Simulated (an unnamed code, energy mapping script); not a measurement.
# NiI2: energy mapping under PBE+25 % on-site EXX

How strongly do the moments of NiI2 couple under PBE+25 % on-site EXX? The plan is to run several orders and fit a Heisenberg model.

Program: the unnamed code. Level of theory: PBE with 25 % exact exchange on Ni d, ortho-atomic projectors; plane waves, collinear spin, no spin–orbit coupling. Results are calculated unless marked as measured.

The database entry behind the starting cell differs from later determinations by our own check (an axis about 0.9 % short against later determinations), so it need not match the best structure at ambient conditions.

## 1. Set-up

The structure is trigonal, space group R-3m (No. 166). Conventional cell: a = 3.892 Å, b = 3.892 Å, c = 19.634 Å, α = 90.00°, β = 90.00°, γ = 120.00°. Nearest to Ni lie 6 I at 2.78 Å. Nearest to I lie 3 Ni at 2.78 Å. Farther neighbours and most contacts between anions are not listed.

Exact exchange inside the open shell alone is meant to stand in for a hybrid functional at about the cost of a +U run; the other states stay uncorrected.

## 2. Parallel start in cell A (6 atoms)

The parallel order is the zero of energy for this cell and mesh.

File input.yaml:

```yaml
crystal:
  lattice:
    - [-1.946, 3.370570872, 0.0]
    - [-5.838, -3.370570872, 0.0]
    - [1.946, 1.123523624, 6.544666667]
  atoms:
    - { symbol: Ni, position: [0.5, 0.5, 0.0], spin: 2.0 }
    - { symbol: Ni, position: [0.0, 0.0, 0.0], spin: 2.0 }
    - { symbol: I, position: [0.5, 0.75, 0.75] }
    - { symbol: I, position: [0.0, 0.25, 0.75] }
    - { symbol: I, position: [0.5, 0.25, 0.25] }
    - { symbol: I, position: [0.0, 0.75, 0.25] }
magnetization:
  spin_polarized: true
kpoints:
  mp_grid: { grid: [5, 3, 3] }
hamiltonian:
  xc: pbe
  hubbard:
    sites: [{ species: Ni, l: d, exx: { coeff: 0.25 } }]
    projectors: ortho-atomic
scf:
  occupations: { method: fermi_dirac, width: 0.05 }
output:
  eigenvalues: true
```

Command:

```bash
$ dft run input.yaml --threads 4 --pin off --max-ram 8192MiB --backend cpu --events-out ev --progress --plain --runs-dir out
```

Numbers of over 12 decimals in the logs are rounded to 6 here.

Output:

```text
Engine: dft, aarch64-unknown-linux-gnu
Pseudopotentials: kind: paw
Pseudopotential: Ni, paw, valence charge 18, recommended cutoff 420 eV (normal), Ni.paw
Pseudopotential: I, paw, valence charge 17, recommended cutoff 420 eV (normal), I.paw
Functional definition: PBE
  parameter kappa = 0.804
  parameter beta = 0.066725
  exchange = pbe_x(kappa = kappa, mu = beta*pi^2/3)
  correlation = pbe_c(beta = beta)
Crystal: 6 atoms, lattice volume = 171.709 Å³
Basis set: ecut = 420 eV, 3375 PW (Γ)
Bands: 65, of which v1, the nominal top of the filled ones, is band 52 counted from 1 (51 counted from 0)
Symmetry: 8 space group operations
Space group: R-3m (ITA 166), of the structure as read, at distance tolerance 5.6e-5 Å
Magnetic group: BNS 166.97 (UNI 1327), of the structure as read, at distance tolerance 5.6e-5 Å
k-points: 15 of 45
Non-local potential: Ni, projectors of the file, l = 0: 3, l = 1: 2, l = 2: 3, l = 3: 1
Non-local potential: I, projectors of the file, l = 0: 2, l = 1: 2, l = 2: 2, l = 3: 2
PAW form: soft (Blöchl's): semilocal exchange-correlation on the pseudo side does not see the compensation charge
PAW one-centre angular grid: Ni, 590 points (default); XC on 64 Gauss nodes
PAW one-centre angular grid: I, 590 points (default); XC on 64 Gauss nodes
Initial density: superposition of atomic densities (chi_scale 0.1, normalization cell, long waves kept (reshape's long-wave potential 0.11 eV rms))
Starting moments: Σ|m| = 4 μB on 2 of 6 sites
Initial wavefunctions: pseudopotential atomic-orbital guess
Functional: x = pbe(κ = 0.804, μ = 0.219515), c = pbe(β = 0.066725)
SCF iter   1: F=—  HF=-41718.491086 eV  |F-HF|=—  |Δ(HF+E_count)|=         —  Δρ=2.01e-1 (↑2.78e-2 ↓2.01e-1)  dr2=9.45e1  dr2_m=1.29e1  M=0.441 μB ∫|m|=0.503 μB  β_m=0.30  ethr=3.10e-3  ⟨swp⟩=7.6  Hψ=7928  notcnv=0  defer=14
preconditioner: auto → Kerker (q_TF=auto, 2.510 Å⁻¹)  [metal: Δε(μ)=0.024 eV  Ē_g=10.862 eV  σ=0.050 eV  W_gap=0.12  n_scr=52 (ndim 8)  ℏωp=19.6 eV  f_vac=0.044  D(μ)=5.00/eV (n_scr^D=36)]
spin=Collinear: Kerker preconditioning applied to the charge; magnetization (m = ρ↑ − ρ↓) channel mixes plain (no charge-response kernel on spin).
SCF iter   2: F=—  HF=-41709.125277 eV  |F-HF|=—  |Δ(HF+E_count)|=    9.37e0  Δρ=3.90e-2 (↑3.21e-2 ↓3.90e-2)  dr2=5.42e0  dr2_m=3.55e-1  M=3.654 μB ∫|m|=3.704 μB  β_m=0.30  ethr=3.10e-3  ⟨swp⟩=3.9  Hψ=4767  notcnv=0  defer=176
SCF iter   3: F=—  HF=-41708.721696 eV  |F-HF|=—  |Δ(HF+E_count)|=   4.04e-1  Δρ=2.77e-2 (↑1.06e-2 ↓2.77e-2)  dr2=5.14e0  dr2_m=2.97e-1  M=3.516 μB ∫|m|=3.566 μB  β_m=0.30  ethr=3.10e-3  ⟨swp⟩=2.3  Hψ=3979  notcnv=0  defer=178
SCF iter   4: F=—  HF=-41708.697340 eV  |F-HF|=—  |Δ(HF+E_count)|=   2.44e-2  Δρ=3.76e-2 (↑1.03e-2 ↓3.76e-2)  dr2=1.72e0  dr2_m=7.69e-1  M=4.000 μB ∫|m|=4.066 μB  β_m=1.00  ethr=3.10e-3  ⟨swp⟩=3.2  Hψ=3181  notcnv=0  defer=174
SCF iter   5: F=—  HF=-41709.166205 eV  |F-HF|=—  |Δ(HF+E_count)|=   4.69e-1  Δρ=1.12e-2 (↑8.22e-3 ↓1.12e-2)  dr2=5.72e-1  dr2_m=4.02e-3  M=4.000 μB ∫|m|=4.101 μB  β_m=1.00  ethr=1.65e-3  ⟨swp⟩=2.5  Hψ=2441  notcnv=0  defer=174
SCF iter   6: F=—  HF=-41709.966898 eV  |F-HF|=—  |Δ(HF+E_count)|=   8.01e-1  Δρ=4.34e-2 (↑1.31e-2 ↓4.34e-2)  dr2=5.25e0  dr2_m=3.75e-1  M=3.934 μB ∫|m|=4.022 μB  β_m=0.30  ethr=5.50e-4  ⟨swp⟩=4.1  Hψ=3882  notcnv=0  defer=176
SCF iter   7: F=—  HF=-41709.704420 eV  |F-HF|=—  |Δ(HF+E_count)|=   2.62e-1  Δρ=9.52e-3 (↑9.52e-3 ↓4.75e-3)  dr2=2.00e-1  dr2_m=1.00e-2  M=4.000 μB ∫|m|=4.105 μB  β_m=1.00  ethr=5.50e-4  ⟨swp⟩=3.2  Hψ=3154  notcnv=0  defer=178
SCF iter   8: F=—  HF=-41709.915736 eV  |F-HF|=—  |Δ(HF+E_count)|=   2.11e-1  Δρ=4.14e-3 (↑4.03e-3 ↓4.14e-3)  dr2=4.73e-3  dr2_m=2.55e-2  M=4.000 μB ∫|m|=4.109 μB  β_m=1.00  ethr=1.92e-4  ⟨swp⟩=2.2  Hψ=2552  notcnv=0  defer=178
SCF iter   9: F=—  HF=-41710.033110 eV  |F-HF|=—  |Δ(HF+E_count)|=   1.17e-1  Δρ=2.51e-3 (↑8.97e-4 ↓2.51e-3)  dr2=8.18e-3  dr2_m=3.79e-3  M=4.000 μB ∫|m|=4.101 μB  β_m=1.00  ethr=4.55e-6  ⟨swp⟩=2.0  Hψ=3454  notcnv=0  defer=178
SCF iter  10: F=—  HF=-41710.117793 eV  |F-HF|=—  |Δ(HF+E_count)|=   8.47e-2  Δρ=2.76e-3 (↑4.93e-4 ↓2.76e-3)  dr2=1.57e-2  dr2_m=2.35e-3  M=4.000 μB ∫|m|=4.096 μB  β_m=0.30  ethr=4.55e-6  ⟨swp⟩=2.0  Hψ=3953  notcnv=0  defer=178
[...]
spin-set hold released at iteration 10 (site moments contracting): the magnetisation degrees of freedom join the quasi-Newton model from the next iteration; the mixer history was flushed
[...]
SCF iter  16: F=—  HF=-41710.264976 eV  |F-HF|=—  |Δ(HF+E_count)|=   5.37e-5  Δρ=1.80e-4 (↑4.97e-5 ↓1.80e-4)  dr2=6.99e-5  dr2_m=9.05e-6  M=4.000 μB ∫|m|=4.085 μB  β_m=0.95  ethr=1.48e-7  ⟨swp⟩=2.1  Hψ=2638  notcnv=0  defer=178
SCF iter  17: F=—  HF=-41710.265000 eV  |F-HF|=—  |Δ(HF+E_count)|=   2.46e-5  Δρ=5.28e-5 (↑1.15e-5 ↓5.28e-5)  dr2=7.10e-6  dr2_m=1.04e-6  M=4.000 μB ∫|m|=4.085 μB  β_m=0.98  ethr=6.72e-8  ⟨swp⟩=2.0  Hψ=2852  notcnv=0  defer=178
SCF iter  18: F=—  HF=-41710.265003 eV  |F-HF|=—  |Δ(HF+E_count)|=   2.42e-6  Δρ=3.47e-5 (↑1.15e-5 ↓3.47e-5)  dr2=3.68e-6  dr2_m=2.54e-7  M=4.000 μB ∫|m|=4.085 μB  β_m=0.99  ethr=6.82e-9  ⟨swp⟩=2.9  Hψ=3448  notcnv=0  defer=178
SCF iter  19: F=—  HF=-41710.265003 eV  |F-HF|=—  |Δ(HF+E_count)|=   2.24e-7  Δρ=5.20e-6 (↑2.86e-6 ↓5.20e-6)  dr2=1.27e-7  dr2_m=7.00e-9  M=4.000 μB ∫|m|=4.085 μB  β_m=0.96  ethr=3.54e-9  ⟨swp⟩=2.0  Hψ=2221  notcnv=0  defer=178
SCF iter  20: F=-41710.265003 eV  HF=-41710.265003 eV  |F-HF|=1.30e-9  |Δ(HF+E_count)|=   7.68e-8  Δρ=3.17e-6 (↑1.34e-6 ↓3.17e-6)  dr2=3.84e-8  dr2_m=2.20e-9  M=4.000 μB ∫|m|=4.085 μB  ethr=9.62e-11  ⟨swp⟩=12.9  Hψ=8320  notcnv=0
SCF 1 converged in 20 iterations: F = -41710.265003 eV  dr2 = 3.84e-8
  greatest PAW one-centre occupation: 1.001 electrons in one spin orbital (limit 2), on the Ni atom at site 1 (counted from 0), in its partial waves of l = 1
Symmetry: 2 space group operations
k-points: 23 of 45
Initial density: read from a saved state, or passed on in memory by an earlier SCF of this step, an earlier step, the calling program or the single point that the run made first
Starting moments: Σ|m| = 4 μB on 2 of 6 sites; this step starts from the density that it was given
Initial wavefunctions: those read from a saved state, or passed on in memory by an earlier step or the calling program
iter 1 solved again at ethr=3.73e-11 eV; its pass at ethr=9.62e-7 eV (dr2=3.88e-8 eV) is discarded
SCF iter   1: F=—  HF=-41710.265003 eV  |F-HF|=—  |Δ(HF+E_count)|=         —  Δρ=3.19e-6 (↑1.35e-6 ↓3.19e-6)  dr2=3.89e-8  dr2_m=2.24e-9  M=4.000 μB ∫|m|=4.085 μB  ethr=3.73e-11  ⟨swp⟩=1.0  Hψ=11549  notcnv=0
preconditioner: auto → Resta (q_TF=auto, 2.510 Å⁻¹)  ε∞=4.6  [insulator: Δε(μ)=1.439 eV  Ē_g=10.333 eV  σ=0.050 eV  W_gap=1.00  n_scr=52 (ndim 8)  ℏωp=19.6 eV  f_vac=0.063  D(μ)=0.00/eV (n_scr^D=0)  ε∞_Penn≈4.6]
spin=Collinear: Resta preconditioning applied to the charge; magnetization (m = ρ↑ − ρ↓) channel mixes plain (no charge-response kernel on spin).
SCF iter   2: F=—  HF=-41710.259286 eV  |F-HF|=—  |Δ(HF+E_count)|=   5.72e-3  Δρ=2.04e-3 (↑6.69e-4 ↓2.04e-3)  dr2=1.33e-2  dr2_m=7.87e-4  M=4.000 μB ∫|m|=4.083 μB  ethr=9.62e-7  ⟨swp⟩=1.4  Hψ=10924  notcnv=0
SCF iter   3: F=—  HF=-41710.264977 eV  |F-HF|=—  |Δ(HF+E_count)|=   5.69e-3  Δρ=4.25e-5 (↑2.91e-5 ↓4.25e-5)  dr2=5.09e-6  dr2_m=5.86e-7  M=4.000 μB ∫|m|=4.085 μB  ethr=9.62e-7  ⟨swp⟩=1.0  Hψ=6726  notcnv=0
SCF iter   4: F=-41710.265003 eV  HF=-41710.265003 eV  |F-HF|=7.55e-9  |Δ(HF+E_count)|=   2.55e-5  Δρ=2.14e-6 (↑3.94e-7 ↓2.14e-6)  dr2=1.01e-8  dr2_m=1.93e-9  M=4.000 μB ∫|m|=4.085 μB  ethr=9.62e-11  ⟨swp⟩=1.2  Hψ=6180  notcnv=0
SCF 2 converged in 4 iterations: F = -41710.265003 eV  dr2 = 1.01e-8
an SCF along what the orbitals of the run's state read of its open shells (or to have them read: on a GPU, or by another smearing), with 6 of the crystal's symmetry operations given up (23 k-points in place of 15), reached no lower state that the run goes on to. This is no proof of a minimum
SCF converged after 20 iterations
Magnetization: 4.0000 μB (54.0000 up, 50.0000 down)
Absolute magnetization: 4.0834 μB (∫|ρ↑−ρ↓|, with the PAW one-centre terms)
Spin contamination: 0.0066 ħ² per cell (⟨S²⟩ above its minimum at these occupations)
Per-site moments (μB) at R_I (Å): [(1.654427, 1.146591), (1.654427, 1.146591), (0.110833, 1.146591), (0.110833, 1.146591), (0.110833, 1.146591), (0.110833, 1.146591)]
Free energy (F): -41710.265003 eV
Harris-Foulkes:  -41710.265003 eV  (|F-HF|=1.30e-9)
Internal energy: -41710.265003 eV  (E = F + TS)
E sigma→0 (E₀):  -41710.265003 eV
Entropy (-TS):   -0.000000 eV (-0.000 meV/atom)
Fermi energy:    8.996049 eV
--- Per-component energies (eV) ---
  E_band       = -2346.540484
  E_kinetic    = 1304.690480
  E_local      = -17973.335070  (includes V_loc(G=0)·N_el)
  E_nonlocal   = 914.303397
  E_hartree    = 8432.910024
  E_xc         = -676.526284
  E_vxc        = -725.924652  (∫ρ·V_xc dr)
  E_hubbard    = 20.269510  (on-site DFT+U / exact-exchange correction)
  E_vhub       = -16.800034  (the Hubbard potential's part of the band-sum identity)
  E_paw        = -22525.229922  (= ΣΔE_a)
  E_vpaw       = -2715.299328  (= ΣTr[D̂ρ^β])
  E_aug_tail   = 0.000996  (compensation charges beyond the density's cutoff)
  E_ewald      = -11207.348133
  E_smearing   = -0.000000  (= −TS)
  E_closure    = 0.000000  (closes the sum)
  Σ components = -41710.265003   (vs F -41710.265003, Δ=0.00e0)
--- On-site exact exchange (per corrected site; eV) ---
  site 0 (l=d): alpha=0.2500 dc=exchange radial=all-electron (raw norm 1.0000)  F^k = [25.4649, 11.4585, 7.0715, 0.0000]  J_bar=1.3236  alpha(F0-J_bar)=6.0353
           E_x^HF=-121.823525  E_dc=-162.362545  alpha(E_x^HF-E_dc)=10.134755
  site 1 (l=d): alpha=0.2500 dc=exchange radial=all-electron (raw norm 1.0000)  F^k = [25.4649, 11.4585, 7.0715, 0.0000]  J_bar=1.3236  alpha(F0-J_bar)=6.0353
           E_x^HF=-121.823525  E_dc=-162.362545  alpha(E_x^HF-E_dc)=10.134755
--- Band table (eV; the first three rows and the last of 30) ---
  k-point 0 ↑: bands = [... 48 lower, 7.9643, 7.9917, 7.9918, 8.0093, 8.1278, 8.1281, 10.3403, 11.7997, ... 9 higher]
  k-point 1 ↑: bands = [... 48 lower, 7.0626, 7.6922, 7.8260, 7.8261, 8.2858, 8.2861, 11.1163, 12.8903, ... 9 higher]
  k-point 2 ↑: bands = [... 48 lower, 6.8788, 7.4315, 7.9438, 7.9492, 8.0523, 8.1437, 11.2757, 12.5228, ... 9 higher]
  k-point 14 ↓: bands = [... 48 lower, 7.1509, 7.1721, 10.0199, 10.1465, 10.1958, 10.2935, 11.2033, 11.2670, ... 9 higher]
Occupation matrices written to <dir>
```

The job ended after 35 s (4 threads of Arm Neoverse V2, shared host; peak memory 1.7 GiB; 2.3 min of CPU time).

Spin moment in the sphere by atom:

| atom | spin moment in the sphere (μB) |
| --- | --- |
| Ni1 | 1.65 |
| Ni2 | 1.65 |
| I3 | 0.11 |
| I4 | 0.11 |
| I5 | 0.11 |
| I6 | 0.11 |

The run ends ferromagnetic.

## 3. Run 2 (compensated +−; cell A, 6 atoms)

This order reverses 4 of the 6 neighbours at 3.89 Å, counted for an average magnetic atom.

Changes to input.yaml since step 2:

```diff
@@ -7,3 +7,3 @@
     - { symbol: Ni, position: [0.5, 0.5, 0.0], spin: 2.0 }
-    - { symbol: Ni, position: [0.0, 0.0, 0.0], spin: 2.0 }
+    - { symbol: Ni, position: [0.0, 0.0, 0.0], spin: -2.0 }
     - { symbol: I, position: [0.5, 0.75, 0.75] }
```

Output:

```text
[...]
Crystal: 6 atoms, lattice volume = 171.709 Å³
Basis set: ecut = 420 eV, 3375 PW (Γ)
Bands: 65, of which v1, the nominal top of the filled ones, is band 52 counted from 1 (51 counted from 0)
Symmetry: 4 space group operations
[...]
k-points: 15 of 45
[...]
Starting moments: Σ|m| = 4 μB on 2 of 6 sites
Starting magnetic order: antiferromagnet; a translation exchanges its spin sublattices: spin-degenerate at every k-point
[...]
SCF iter   1: F=—  HF=-41718.499600 eV  |F-HF|=—  |Δ(HF+E_count)|=         —  Δρ=1.43e-1 (↑1.43e-1 ↓1.43e-1)  dr2=9.45e1  dr2_m=1.28e1  M=0.000 μB ∫|m|=0.516 μB  β_m=0.30  ethr=3.10e-3  ⟨swp⟩=7.2  Hψ=7773  notcnv=0  defer=44
[...]
SCF iter  17: F=-41710.255334 eV  HF=-41710.255334 eV  |F-HF|=3.95e-8  |Δ(HF+E_count)|=   1.05e-7  Δρ=4.47e-6 (↑4.47e-6 ↓4.15e-6)  dr2=9.13e-8  dr2_m=3.77e-9  M=0.000 μB ∫|m|=3.813 μB  ethr=9.62e-11  ⟨swp⟩=13.1  Hψ=8896  notcnv=0
SCF 1 converged in 17 iterations: F = -41710.255334 eV  dr2 = 9.13e-8
[...]
[... 1 set-up line as in the run before ...]
k-points: 23 of 45
[...]
SCF 2 converged in 4 iterations: F = -41710.255334 eV  dr2 = 1.96e-9
[...]
SCF converged after 17 iterations
Magnetization: 0.0000 μB (52.0000 up, 52.0000 down)
Absolute magnetization: 3.8078 μB (∫|ρ↑−ρ↓|, with the PAW one-centre terms)
[...]
Per-site moments (μB) at R_I (Å): [(1.657939, 1.146591), (-1.657932, 1.146591), (-0.037710, 1.146591), (0.037708, 1.146591), (-0.037710, 1.146591), (0.037708, 1.146591)]
Free energy (F): -41710.255334 eV
[...]
Internal energy: -41710.255334 eV  (E = F + TS)
E sigma→0 (E₀):  -41710.255334 eV
Entropy (-TS):   -0.000000 eV (-0.000 meV/atom)
Fermi energy:    8.949262 eV
[...]
--- On-site exact exchange (per corrected site; eV) ---
[...]
E_x^HF=-121.806836  E_dc=-162.314472  alpha(E_x^HF-E_dc)=10.126909
[...]
E_x^HF=-121.806920  E_dc=-162.314626  alpha(E_x^HF-E_dc)=10.126927
--- Band table (eV; the first three rows and the last of 30) ---
  k-point 0 ↑: bands = [... 48 lower, 8.0551, 8.0561, 8.0984, 8.1144, 10.1936, 10.2088, 10.5279, 11.9125, ... 9 higher]
  k-point 1 ↑: bands = [... 48 lower, 7.8413, 7.8814, 7.9858, 8.0861, 10.1549, 10.1553, 11.2700, 13.0078, ... 9 higher]
  k-point 2 ↑: bands = [... 48 lower, 7.4753, 7.6430, 7.9965, 8.1497, 10.1245, 10.1454, 11.4026, 12.6539, ... 9 higher]
  k-point 14 ↓: bands = [... 48 lower, 6.7710, 6.9994, 7.7298, 7.9246, 10.0839, 10.2167, 10.9840, 11.1934, ... 9 higher]
Occupation matrices written to <dir>
```

Run time: 34 s. Hardware: 4 threads; peak memory 1.7 GiB; 2.2 min of CPU time.

Spin moment in the sphere by atom:

| atom | spin moment in the sphere (μB) |
| --- | --- |
| Ni1 | 1.66 |
| Ni2 | -1.66 |
| I3 | -0.04 |
| I4 | 0.04 |
| I5 | -0.04 |
| I6 | 0.04 |

The run ends antiferromagnetic, 4.83 meV a magnetic atom above the parallel order of its cell.

## 4. The fit

Each energy difference is a sum of couplings weighted by the pairs that the order reverses. A few near shells are fitted to the differences by least squares. Energies are those extrapolated to zero occupation width, not the free energies F.

The orders side by side; each is measured from the parallel order in the same cell and on the same mesh:

| order | atoms | energy (meV a magnetic atom) | moments (μB) | moments kept as typed | opposed neighbours at 3.89 Å |
| --- | --- | --- | --- | --- | --- |
| parallel | 6 | 0.00 | 1.65 | yes | 0 |
| compensated +− | 6 | 4.83 | 1.66 | yes | 4 |

Couplings from the energies, with E = −Σ J e·e over ordered pairs:

| pair | distance (Å) | neighbours | J (meV) |
| --- | --- | --- | --- |
| Ni–Ni | 3.89 | 6 | 0.604 |

These orders cannot tell some unfitted shells from fitted ones: the value at 3.89 Å holds J(3.89) + J(6.74); other unfitted shells add to the values wholly or in part. No temperature is drawn.

Limits of this fit: one energy difference fixes this value, which holds the part of every shell that the order reverses.

## 5. Against another level

The first set of orders, under PBE+U (6 eV), took 73 s of CPU time summed over its finished orders (seed run apart), these 4.5 min.

| quantity | this set | first set |
| --- | --- | --- |
| J at 3.89 Å, meV | 0.604 | 0.901 |

The coupling that led in the first set goes from 0.901 to 0.604 meV.

## 6. What came out

| Quantity | Value |
| --- | --- |
| lowest order tried | parallel |
| largest fitted value (a combination of shells), Ni–Ni at 3.89 Å | 0.604 meV |

In words: Of the orders tried, NiI2 prefers parallel moments under PBE+25 % on-site EXX. How the layers stack magnetically is not fixed by these couplings. Orders that were not tried, spirals among them, may lie lower. The coupling at 3.89 Å is 0.67 times that of the first set, at 3.7 times the CPU time. The largest fitted value is 0.60 meV, at 3.89 Å. It is a combination of shells that these orders cannot split, so neither its size nor its sign can be laid on that pair alone. The orders also reverse pairs at 6.74 and 6.92 Å, which are not fitted, so the fitted values hold their part too. No fitted order reverses the pairs at 7.78 and 7.94 Å, so their coupling is unknown and is set to zero in the model. 1 energy difference fixes 1 coupling with none to spare, so the fit tests nothing. In the fitted orders moments change by up to 0.21 % against the parallel run of the same cell, so their size stays put. With a near shell that the orders cannot separate, no temperature is given.

[Logs and program files are shortened in this print: banners, set-up blocks, solver, clock and traceback lines can be left out without a mark of their own.]

[Logs are printed without paths, hosts, clocks, repeated set-up lines and the standing remarks that a program may print on its own settings, such as how far it seeks lower states.]

[Hosts, paths, dates, database ids (printed as entryN), source tags and the programs' standing remarks are cut or masked in the printed files.]

[Where a cell is said to come from a database of computed structures, the database is the Materials Project.]
